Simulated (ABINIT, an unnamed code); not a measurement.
**SiC (Moissanite 3C): elastic constants by linear response**

Wanted: the second derivatives of the energy of SiC (Moissanite 3C) by strain, field and displacement.

Program: ABINIT 10.8.3. Level of theory: DFT LDA, scalar-relativistic, plane waves, PseudoDojo norm-conserving pseudopotentials. Results are calculated unless marked as measured.

**What experiment says.**

For SiC, 3C polytype (zincblende) (single crystals from silicon oxide and carbon black reaction at 2800 K, annealed in air), “On melting of silicon carbide under pressure” (2012, arxiv:1210.3244) quotes earlier work: lattice constant a (a of cubic 3C-SiC starting crystals) 4.357 Å [Starting-material characterisation; no method, uncertainty or temperature given].

For SiC, 3C (beta, cubic zinc blende) (literature average; scatter up to 0.2), “Infrared properties of SiC particles” (1999, arxiv:astro-ph/9903031) quotes earlier work: ε∞ (high-frequency dielectric constant) 6.49 [average of published experimental values; polytype label garbled in the row, 3C inferred …].

“The effects of helium, strontium, and silver triple ions implanted into SiC” (2023, pmc:10585298) reports for SiC, zincblende 3C (polycrystalline, some 6H present), by Raman spectroscopy, 532 nm (un-implanted polycrystalline wafer, mainly 3C with some 6H): Raman mode (TO, upper component of the split transverse peak) about 794.3 cm⁻¹ [polycrystalline mixed 3C/6H wafer; TO peak is split, unlike ideal 3C].

For SiC, 3C (zinc blende) (high-purity CVD 3C-SiC wafer, 292 K), “Optical properties of silicon carbide for astrophysical applications I. New laboratory infrared reflectance spectra and optical constants” (2008, arxiv:0803.1210) gives, by FTIR reflectance, classical dispersion analysis: infrared mode (TO at Gamma) about 797.5 cm⁻¹ [TO position from reflectance band and dispersion fit; imperfect surface polish].

## (1) The starting structure

The structure is cubic, space group F-43m (No. 216). Conventional cell: a = 4.326 Å, b = 4.326 Å, c = 4.326 Å, α = 90.00°, β = 90.00°, γ = 90.00°. Si has 4 C at 1.87 Å nearest. Nearest to C lie 4 Si at 1.87 Å. Farther neighbours are not listed.

Structure file:

```cif
data_structure
_symmetry_space_group_name_H-M 'F-43m'
_symmetry_Int_Tables_number 216
_cell_length_a 4.3257
_cell_length_b 4.3257
_cell_length_c 4.3257
_cell_angle_alpha 90.000
_cell_angle_beta 90.000
_cell_angle_gamma 90.000
_cell_volume 80.94
loop_
_atom_site_label
_atom_site_type_symbol
_atom_site_symmetry_multiplicity
_atom_site_Wyckoff_symbol
_atom_site_fract_x
_atom_site_fract_y
_atom_site_fract_z
_atom_site_occupancy
Si1 Si 4 a 0.00000 0.00000 0.00000 1
C1 C 4 d 0.25000 0.25000 0.75000 1
```

## (2) Relaxing the cell and atoms

The harmonic expansion starts where the forces on the atoms vanish, and stress shifts the frequencies, so cell and atoms are relaxed with tight thresholds.

The starting cell comes from a relaxation made beforehand in the unnamed code (LDA, PseudoDojo NC).

Input file relax.abi:

```
# relaxation
ionmov 2
optcell 2
dilatmx 1.08
ntime 40
tolmxf 1.0d-05
tolvrs 1.0d-14
prtwf 0
prtden 0
chksymtnons 0

# basis, mesh and filling
ecut 37.0
ecutsm 0.5
ngkpt 10 10 10
nshiftk 1
shiftk 0.0 0.0 0.0
istwfk *1
occopt 1
nband 4
nstep 100
diemac 9.0
prtebands 0
prtgsr 0
useylm 1

# cell and atoms
acell 3*1.0 Angstrom
rprim 
    0.0 2.162856994 2.162856994
    2.162856994 0.0 2.162856994
    2.162856994 2.162856994 0.0
ntypat 2
znucl 14 6
natom 2
typat 1 2
xred 
    0.0 0.0 0.0
    0.25 0.25 0.25
pp_dirpath "./pseudo"
pseudos "Si.upf, C.upf"
```

Launch:

```console
$ OMP_NUM_THREADS=1 mpirun -n 8 abinit relax.abi > relax.log
```

Numbers of over 12 decimals in the logs are rounded to 6 here.

relax.abo, the main output file:

```text
[banners, grids, parts of the stress and lines that vanish by symmetry left out]
- input  file    -> relax.abi
- output file    -> relax.abo
- root for input  files -> relaxi
[...]
Symmetries : space group F-4 3 m (#216); Bravais cF (face-center cubic)
[...]
mpw =        1868          nfft =       46656          nkpt =          47
[...]
== DATASET  1 ==================================================================
[...]
cutoff_energies: {ecut:  37.0, pawecutdg:  -1.0, }
[...]
ETOT  1  -10.222166603788    -1.022E+01 1.450E-01 5.287E+02
 ETOT  2  -10.274128579354    -5.196E-02 1.663E-05 2.401E+02
 ETOT  3  -10.316561039877    -4.243E-02 6.685E-04 6.147E-01
 ETOT  4  -10.316659320798    -9.828E-05 1.367E-06 9.660E-03
 ETOT  5  -10.316660435942    -1.115E-06 2.030E-08 1.161E-04
[...]
At SCF step   11       vres2   =  6.19E-16 < tolvrs=  1.00E-14 =>converged.
[...]
sigma(1 1)=  3.03888720E-07  sigma(3 2)=  0.00000000E+00
  sigma(2 2)=  3.03888720E-07  sigma(3 1)=  0.00000000E+00
  sigma(3 3)=  3.03888720E-07  sigma(2 1)=  0.00000000E+00
[...]
convergence: {deltae:  7.638E-14, res2:  6.195E-16, residm:  1.166E-19, diffor: null, }
etotal    :  -1.03166605E+01
[...]
ETOT  1  -10.316660451110    -1.032E+01 1.808E-11 8.868E-06
[...]
ETOT  5  -10.316660452530     3.268E-13 1.666E-16 4.851E-13
 ETOT  6  -10.316660452530    -1.492E-13 1.315E-18 2.715E-15
 At SCF step    6       vres2   =  2.71E-15 < tolvrs=  1.00E-14 =>converged.
[...]
sigma(1 1)=  9.29050490E-08  sigma(3 2)=  0.00000000E+00
  sigma(2 2)=  9.29050490E-08  sigma(3 1)=  0.00000000E+00
  sigma(3 3)=  9.29050490E-08  sigma(2 1)=  0.00000000E+00
[...]
convergence: {deltae: -1.492E-13, res2:  2.715E-15, residm:  1.315E-18, diffor: null, }
etotal    :  -1.03166605E+01
[...]
At Broyd/MD step   2, gradients are converged :
[...]
sigma(1 1)=  9.29050490E-08  sigma(3 2)=  0.00000000E+00
  sigma(2 2)=  9.29050490E-08  sigma(3 1)=  0.00000000E+00
  sigma(3 3)=  9.29050490E-08  sigma(2 1)=  0.00000000E+00
[...]
- sigma(1 1)=  2.73336091E-03  sigma(3 2)=  0.00000000E+00
- sigma(2 2)=  2.73336091E-03  sigma(3 1)=  0.00000000E+00
- sigma(3 3)=  2.73336091E-03  sigma(2 1)=  0.00000000E+00
[...]
fcart     -0.0000000000E+00 -0.0000000000E+00 -0.0000000000E+00
           strten      9.2905048966E-08  9.2905048966E-08  9.2905048967E-08
================================================================================

[key lines of the parts left out:]
pressure_GPa:  -2.7334E-03
Total energy (etotal) [Ha]= -1.03166604525297E+01
```

Elapsed: 4.9 s, on 8 MPI ranks of Arm Neoverse V1, shared host.

Little changed from the start: no atom moved by 0.005 Å and no cell edge by 0.1 %.

Numbers from this step:

* volume per atom: 10.12 Å³
* pressure: -0.002733 GPa

## (3) Ground state

The response is built on these wavefunctions, so the potential is converged far more tightly than an energy would need. ecutsm smooths the kinetic energy at the cutoff, which the strain response needs since the basis changes with the cell.

Input file gs.abi:

```
# ground state
tolvrs 1.0d-16
prtden 1
prtwf 1

# basis, mesh and filling
ecut 37.0
ecutsm 0.5
ngkpt 12 12 12
nshiftk 1
shiftk 0.0 0.0 0.0
istwfk *1
occopt 1
nband 4
nstep 100
diemac 9.0
prtebands 0
prtgsr 0
useylm 1

# cell and atoms
acell 3*1.0 Angstrom
rprim 
    0.0 2.162837277 2.162837277
    2.162837277 0.0 2.162837277
    2.162837277 2.162837277 0.0
ntypat 2
znucl 14 6
natom 2
typat 1 2
xred 
    0.0 0.0 0.0
    0.25 0.25 0.25
pp_dirpath "./pseudo"
pseudos "Si.upf, C.upf"
```

Launch:

```console
$ OMP_NUM_THREADS=1 mpirun -n 8 abinit gs.abi > gs.log
```

gs.abo, the main output file:

```text
[banners, grids, parts of the stress and lines that vanish by symmetry left out]
- input  file    -> gs.abi
- output file    -> gs.abo
- root for input  files -> gsi
[...]
Symmetries : space group F-4 3 m (#216); Bravais cF (face-center cubic)
[...]
mpw =        1484          nfft =       32768          nkpt =          72
[...]
== DATASET  1 ==================================================================
[...]
cutoff_energies: {ecut:  37.0, pawecutdg:  -1.0, }
[...]
ETOT  1  -10.220758589187    -1.022E+01 2.228E-01 3.635E+02
 ETOT  2  -10.276531061792    -5.577E-02 3.927E-05 1.590E+02
 ETOT  3  -10.316539575105    -4.001E-02 6.468E-04 5.476E-01
 ETOT  4  -10.316664712476    -1.251E-04 1.430E-06 6.276E-03
 ETOT  5  -10.316665714621    -1.002E-06 1.693E-08 1.445E-04
[...]
ETOT 11  -10.316665744836    -5.862E-14 6.868E-20 3.332E-16
 ETOT 12  -10.316665744836     9.592E-14 1.480E-21 5.625E-18
 At SCF step   12       vres2   =  5.63E-18 < tolvrs=  1.00E-16 =>converged.
[...]
sigma(1 1)=  1.04995260E-07  sigma(3 2)=  0.00000000E+00
  sigma(2 2)=  1.04995260E-07  sigma(3 1)=  0.00000000E+00
  sigma(3 3)=  1.04995260E-07  sigma(2 1)=  0.00000000E+00
[...]
convergence: {deltae:  9.592E-14, res2:  5.625E-18, residm:  1.480E-21, diffor: null, }
etotal    :  -1.03166657E+01
[...]
sigma(1 1)=  1.04995260E-07  sigma(3 2)=  0.00000000E+00
  sigma(2 2)=  1.04995260E-07  sigma(3 1)=  0.00000000E+00
  sigma(3 3)=  1.04995260E-07  sigma(2 1)=  0.00000000E+00
[...]
- sigma(1 1)=  3.08906719E-03  sigma(3 2)=  0.00000000E+00
- sigma(2 2)=  3.08906719E-03  sigma(3 1)=  0.00000000E+00
- sigma(3 3)=  3.08906719E-03  sigma(2 1)=  0.00000000E+00
[...]
fcart     -0.0000000000E+00 -0.0000000000E+00 -0.0000000000E+00
           strten      1.0499525961E-07  1.0499525961E-07  1.0499525962E-07
================================================================================

[key lines of the parts left out:]
pressure_GPa:  -3.0891E-03
```

Run time: 3.5 s. Hardware: 8 MPI ranks.

This step gave:

| Quantity | Value |
| --- | --- |
| pressure | -0.003089 GPa |

The cell stands at -0.0031 GPa, close enough for phonons.

## (4) The gap at rest

Empty bands on the ground state's density check that the gap assumed so far is there in this cell.

Input file gap.abi:

```
# empty bands on the ground state's density
iscf -2
getden_filepath "gso_DEN"
tolwfr 1.0d-12
nbdbuf 2
prtwf 0

# basis, mesh and filling
ecut 37.0
ecutsm 0.5
ngkpt 12 12 12
nshiftk 1
shiftk 0.0 0.0 0.0
istwfk *1
occopt 1
nband 8
nstep 100
diemac 9.0
prtebands 0
prtgsr 0
useylm 1

# cell and atoms
acell 3*1.0 Angstrom
rprim 
    0.0 2.162837277 2.162837277
    2.162837277 0.0 2.162837277
    2.162837277 2.162837277 0.0
ntypat 2
znucl 14 6
natom 2
typat 1 2
xred 
    0.0 0.0 0.0
    0.25 0.25 0.25
pp_dirpath "./pseudo"
pseudos "Si.upf, C.upf"
```

Launch:

```console
$ OMP_NUM_THREADS=1 mpirun -n 8 abinit gap.abi > gap.log
```

gap.abo, the main output file:

```text
[banners, grids, parts of the stress and lines that vanish by symmetry left out]
- input  file    -> gap.abi
- output file    -> gap.abo
- root for input  files -> gapi
[...]
Symmetries : space group F-4 3 m (#216); Bravais cF (face-center cubic)
[...]
mpw =        1484          nfft =       32768          nkpt =          72
[...]
== DATASET  1 ==================================================================
[...]
cutoff_energies: {ecut:  37.0, pawecutdg:  -1.0, }
[...]
-outvars: echo values of variables after computation
            acell      1.8897261259E+00  1.8897261259E+00  1.8897261259E+00 Bohr
================================================================================
```

The job ended after 3.2 s (8 MPI ranks).

Read from the output:

```yaml
gap_on_the_k_mesh: 1.311 eV
```

In this cell the gap on the mesh is 1.3 eV, indirect (smallest direct 4.6 eV), so fixed occupations hold.

## (5) Linear response at Γ

The derivative of the wavefunctions by k comes first, since the response to a field is built on it; then the field and the displacements that symmetry doesn't supply are solved at q = 0. Strain perturbations add the elastic and piezoelectric tensors.

It reads the wavefunctions written in step 3.

Input file dfpt_gamma.abi:

```
ndtset 2

# common to the responses
getwfk_filepath "gso_WFK"
kptopt 2
nqpt 1
qpt 0.0 0.0 0.0
asr 0
chneut 0

# d/dk
rfelfd1 2
rfdir1 1 1 1
iscf1 -3
tolwfr1 1.0d-20

# displacements, field, strain
rfphon2 1
rfatpol2 1 2
rfdir2 1 1 1
rfelfd2 3
getddk2 1
rfstrs2 3
tolvrs2 1.0d-10
prtwf2 0

# basis, mesh and filling
ecut 37.0
ecutsm 0.5
ngkpt 12 12 12
nshiftk 1
shiftk 0.0 0.0 0.0
istwfk *1
occopt 1
nband 4
nstep 100
diemac 9.0
prtebands 0
prtgsr 0
useylm 1

# cell and atoms
acell 3*1.0 Angstrom
rprim 
    0.0 2.162837277 2.162837277
    2.162837277 0.0 2.162837277
    2.162837277 2.162837277 0.0
ntypat 2
znucl 14 6
natom 2
typat 1 2
xred 
    0.0 0.0 0.0
    0.25 0.25 0.25
pp_dirpath "./pseudo"
pseudos "Si.upf, C.upf"
```

Launch:

```console
$ OMP_NUM_THREADS=1 mpirun -n 8 abinit dfpt_gamma.abi > dfpt_gamma.log
```

dfpt_gamma.abo, the main output file:

```text
[banners, grids, parts of the stress and lines that vanish by symmetry left out]
- input  file    -> dfpt_gamma.abi
- output file    -> dfpt_gamma.abo
- root for input  files -> dfpt_gammai
[...]
DATASET    1 : space group F-4 3 m (#216); Bravais cF (face-center cubic)
[...]
nfft =       32768          nkpt =         868
[...]
DATASET    2 : space group F-4 3 m (#216); Bravais cF (face-center cubic)
[...]
nfft =       32768          nkpt =         868
[...]
== DATASET  1 ==================================================================
[...]
cutoff_energies: {ecut:  37.0, pawecutdg:  -1.0, }
[...]
-  6.00000   4.00000  180309                  znucl, zion, pspdat
[...]
Perturbation : derivative vs k along direction   1
[...]
-ETOT  1  -14.003884249479     -1.400E+01 4.218E+01 0.000E+00
 ETOT  2  -14.048685701274     -4.480E-02 2.064E+00 0.000E+00
 ETOT  3  -14.048993120267     -3.074E-04 5.414E-04 0.000E+00
 ETOT  4  -14.048995901238     -2.781E-06 4.837E-06 0.000E+00
 ETOT  5  -14.048995929836     -2.860E-08 4.257E-09 0.000E+00
[...]
At SCF step   12   max residual=  9.96E-21 < tolwfr=  1.00E-20 =>converged.
[...]
Perturbation : derivative vs k along direction   2
[...]
-ETOT  1  -14.003894315854     -1.400E+01 4.218E+01 0.000E+00
[...]
At SCF step   12   max residual=  9.97E-21 < tolwfr=  1.00E-20 =>converged.
[...]
Perturbation : derivative vs k along direction   3
[...]
-ETOT  1  -14.003884247545     -1.400E+01 4.218E+01 0.000E+00
[...]
At SCF step   12   max residual=  9.95E-21 < tolwfr=  1.00E-20 =>converged.
[...]
1        1       1.9233679713   -0.0000000000
     1        2       0.9616839856   -0.0000000000
     1        3       0.9616839857    0.0000000000
     2        1       0.9616839856   -0.0000000000
     2        2       1.9233679713   -0.0000000000
     2        3       0.9616839857   -0.0000000000
     3        1       0.9616839857    0.0000000000
     3        2       0.9616839857   -0.0000000000
     3        3       1.9233679713   -0.0000000000
[...]
== DATASET  2 ==================================================================
[...]
cutoff_energies: {ecut:  37.0, pawecutdg:  -1.0, }
[...]
Perturbation : displacement of atom   1   along direction   1
[...]
-ETOT  1   6.888031     -4.532E+01 4.269E-01 2.755E+02
[...]
At SCF step    8       vres2   =  6.64E-11 < tolvrs=  1.00E-10 =>converged.
[...]
Perturbation : displacement of atom   2   along direction   1
[...]
-ETOT  1   8.842667     -5.685E+02 1.619E+00 4.751E+03
[...]
At SCF step    9       vres2   =  5.59E-11 < tolvrs=  1.00E-10 =>converged.
[...]
Perturbation : homogeneous electric field along direction   1
[...]
-ETOT  1  -110.64761026498     -1.106E+02 5.204E+00 7.573E+03
[...]
At SCF step    9       vres2   =  3.88E-11 < tolvrs=  1.00E-10 =>converged.
[...]
-ETOT  1   2.305094     -8.155E+00 1.790E+02 1.103E+03
[...]
At SCF step    9       vres2   =  1.74E-11 < tolvrs=  1.00E-10 =>converged.
[...]
-ETOT  1   2.304996     -8.155E+00 1.790E+02 1.103E+03
[...]
-ETOT  1   2.304811     -8.155E+00 1.790E+02 1.103E+03
[...]
-ETOT  1   1.849446     -6.008E+00 6.422E+01 1.955E+03
[...]
-ETOT  1   1.849447     -6.008E+00 6.422E+01 1.955E+03
[...]
At SCF step    9       vres2   =  6.73E-13 < tolvrs=  1.00E-10 =>converged.
[...]
-ETOT  1   1.849464     -6.008E+00 6.422E+01 1.955E+03
[...]
ETOT  8   1.318929     -3.615E-12 8.701E-14 5.636E-10
 ETOT  9   1.318929     -1.785E-13 3.073E-15 6.250E-13
 At SCF step    9       vres2   =  6.25E-13 < tolvrs=  1.00E-10 =>converged.
[...]
Dielectric tensor, in cartesian coordinates,
[...]
1    4   1    4         6.8798453163        -0.0000000000
   1    4   2    4         0.0000000000        -0.0000000000
   1    4   3    4         0.0000000000        -0.0000000000
   2    4   1    4         0.0000000000        -0.0000000000
   2    4   2    4         6.8798453163        -0.0000000000
   2    4   3    4         0.0000000000        -0.0000000000
   3    4   1    4         0.0000000000        -0.0000000000
   3    4   2    4         0.0000000000        -0.0000000000
   3    4   3    4         6.8798453163        -0.0000000000
  Effective charges, in cartesian coordinates,
[...]
1    1   1    4         2.7217984893         0.0000000000
   2    1   1    4         0.0000000000         0.0000000000
   3    1   1    4        -0.0000000000         0.0000000000
   1    2   1    4        -2.7234009770         0.0000000000
   2    2   1    4         0.0000000000         0.0000000000
[...]
Effective charges, in cartesian coordinates,
[...]
Rigid-atom elastic tensor , in cartesian coordinates,
[...]
Rigid-atom proper piezoelectric tensor, in cartesian coordinates,
[...]
2    4   2    6        -0.0158214977         0.0000000000
   2    4   3    6        -0.0000000000         0.0000000000
   3    4   1    5        -0.0000000000         0.0000000000
   3    4   2    5         0.0000000000         0.0000000000
   3    4   3    5         0.0000000000         0.0000000000
   3    4   1    6         0.0000000000         0.0000000000
   3    4   2    6         0.0000000000         0.0000000000
   3    4   3    6        -0.0158214976         0.0000000000
  Phonon wavevector (reduced coordinates) :  0.00000  0.00000  0.00000
 Phonon energies in Hartree :
[...]
Phonon frequencies in cm-1    :
-  4.378126E-01  4.378127E-01  4.378130E-01  7.979960E+02  7.979960E+02
-  7.979960E+02
  Phonon at Gamma, with non-analyticity in the
[...]
Phonon energies in Hartree :
[...]
Phonon frequencies in cm-1    :
-  4.378126E-01  4.378127E-01  4.547907E-01  7.979960E+02  7.979960E+02
-  9.738052E+02
  Phonon at Gamma, with non-analyticity in the
[...]
Phonon energies in Hartree :
[...]
Phonon frequencies in cm-1    :
-  4.378126E-01  4.378130E-01  4.547904E-01  7.979960E+02  7.979960E+02
-  9.738052E+02
  Phonon at Gamma, with non-analyticity in the
[...]
Phonon energies in Hartree :
[...]
Phonon frequencies in cm-1    :
-  4.378127E-01  4.378130E-01  4.547903E-01  7.979960E+02  7.979960E+02
-  9.738052E+02
[...]
fcart2     0.0000000000E+00  0.0000000000E+00  0.0000000000E+00
           strten2     0.0000000000E+00  0.0000000000E+00  0.0000000000E+00
================================================================================
```

It took 1.8 min on 8 MPI ranks.

Read from the output:

```
miss of the charge sum rule                                       : 0.001602 e
largest acoustic frequency at the zone centre before the sum rule : 0.44 cm⁻¹
highest optical zone-centre mode (no LO-TO term)                  : 798 cm⁻¹
lowest optical zone-centre mode                                   : 798 cm⁻¹
mean high-frequency dielectric constant                           : 6.880
largest Born charge in size (third of the trace)                  : 2.723 e
```

Born charge (rows field, columns displacement), before the sum rule (e), principal values of the symmetric part by kind of site:

```
atom  atoms with these values    low  middle   high   mean
 Si1                        1   2.72    2.72   2.72   2.72
  C2                        1  -2.72   -2.72  -2.72  -2.72
```

In full for C2:

```
-2.72  0.00  0.00
 0.00 -2.72  0.00
 0.00  0.00 -2.72
```

High-frequency dielectric tensor:

```
6.88 0.00 0.00
0.00 6.88 0.00
0.00 0.00 6.88
```

The acoustic modes at Γ come out as far as 0.4 cm⁻¹ from zero, where they should vanish, a small numerical error; the Born charges miss their sum rule by 0.0016 e, which is good.

(Part 1 of 3 ends here.)

[Host names and launcher messages were left out of these logs when they were recorded.]

[Logs are printed without paths, hosts, clocks, repeated set-up lines and the standing remarks that a program may print on its own settings, such as how far it seeks lower states.]

[Hosts, paths, dates, database ids (printed as entryN), source tags and the programs' standing remarks are cut or masked in the printed files.]
